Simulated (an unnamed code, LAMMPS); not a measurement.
# Settings and their price: glassy B2O3 (85 atoms)

Density of this cell: 1.80 g/cm³. The cell holds 85 atoms: 34 B and 51 O. Its edges and angles: a = 10.297 Å, b = 10.297 Å, c = 10.297 Å, α = 90.0°, β = 90.0°, γ = 90.0°. 85 atoms (34 B, 51 O) placed at random at 1.8 g/cm³, melted at 3000 K for 20 ps at fixed volume with the Buckingham and Coulomb pair potential of Guillot and Sator (Geochim. Cosmochim. Acta 71, 1249 (2007)) with the boron terms of Wang et al. (J. Non-Cryst. Solids 498, 294 (2018)). Quenched from 3000 K to 300 K at 10 K/ps and fixed volume, held 5 ps.

Geometry: as built.

Reference run: Kohn-Sham DFT, PBE, PAW (set soft_2), plane waves (unnamed code), cutoff 420 eV, Γ point, fixed occupations.

* r.m.s. force component: 0.8924 eV/Å
* pressure: -9.741 GPa
* gap (highest filled to lowest empty level): 4.747 eV
* SCF cycles: 9
* time: 13 s on 4 threads of Arm Neoverse V1, shared host

Q: Estimate how much each variant changes the results, and its time and memory.
- cutoff 250 eV
- dispersion D3(BJ)
- support functions low
- k-mesh 2×2×2
- functional revPBE
- functional BLYP
- cutoff 500 eV
- charge -1 (smearing 0.025 eV, spin polarised)

Each row is set against the plane-wave reference (Kohn-Sham DFT, PBE, PAW (set soft_2), plane waves; r.m.s. force component 0.892 eV/Å). Energies are set beside the reference only for runs with its functional, potentials and electron count. The program adds a Pulay correction for the finite basis to its stress, so pressure follows the cutoff otherwise than in a code without one. Times are for 4 threads of Arm Neoverse V1, shared host. The reference's time includes grids, which some other runs skip.

| run | Δ force, r.m.s. (meV/Å) | share of r.m.s. force (%) | Δ energy (meV/atom) | Δ pressure (GPa) | Δ gap (eV) | cycles | time | host memory (GiB) |
| --- | --- | --- | --- | --- | --- | --- | --- | --- |
| reference | - | - | - | - | - | 9 | 13 s | 1.2 |
| cutoff 250 eV | 164 | 18.4 | 1230 | 4.47 | -0.0549 | 10 | 6.7 s | 0.70 |
| dispersion D3(BJ) | 6.85 | 0.768 | - | -1.03 | 0 | 9 | 12 s | 1.2 |
| support functions low | 0.693 | 0.0777 | -5.30 | 0.0177 | 2.0e-4 | 12 | 1.8 min | 2.6 |
| k-mesh 2×2×2 | 3.03 | 0.340 | -0.225 | 0.0022 | -0.0274 | 9 | 1.8 min | 6.2 |
| functional revPBE | 44.5 | 4.98 | - | 2.10 | 0.0804 | 9 | 12 s | 1.2 |
| functional BLYP | 25.2 | 2.82 | - | 1.29 | 0.0602 | 9 | 12 s | 1.2 |
| cutoff 500 eV | 0.693 | 0.0776 | -3.74 | 0.0245 | 4.0e-4 | 9 | 14 s | 1.5 |
| charge -1 (smearing 0.025 eV, spin polarised) | 195 | 21.9 | - | - | - | 17 | 32 s | 1.9 |

Among the changes of functional, dispersion, potentials or spin set against this reference, functional revPBE moves the forces most, by 44 meV/Å r.m.s. (5.0 %). Among numerical settings the force difference runs from 0.69 meV/Å (support functions low) to 164 meV/Å (cutoff 250 eV). At 85 atoms the run with support functions low takes roughly 8.7 times the time of plane waves (whose run also made extra analyses, so the like-for-like ratio is larger), in 12 SCF cycles against 9. Differences between support functions and plane waves include what basis error the plane-wave run still has. 

[Hosts, paths, dates, database ids (printed as entryN), source tags and the programs' standing remarks are cut or masked in the printed files.]
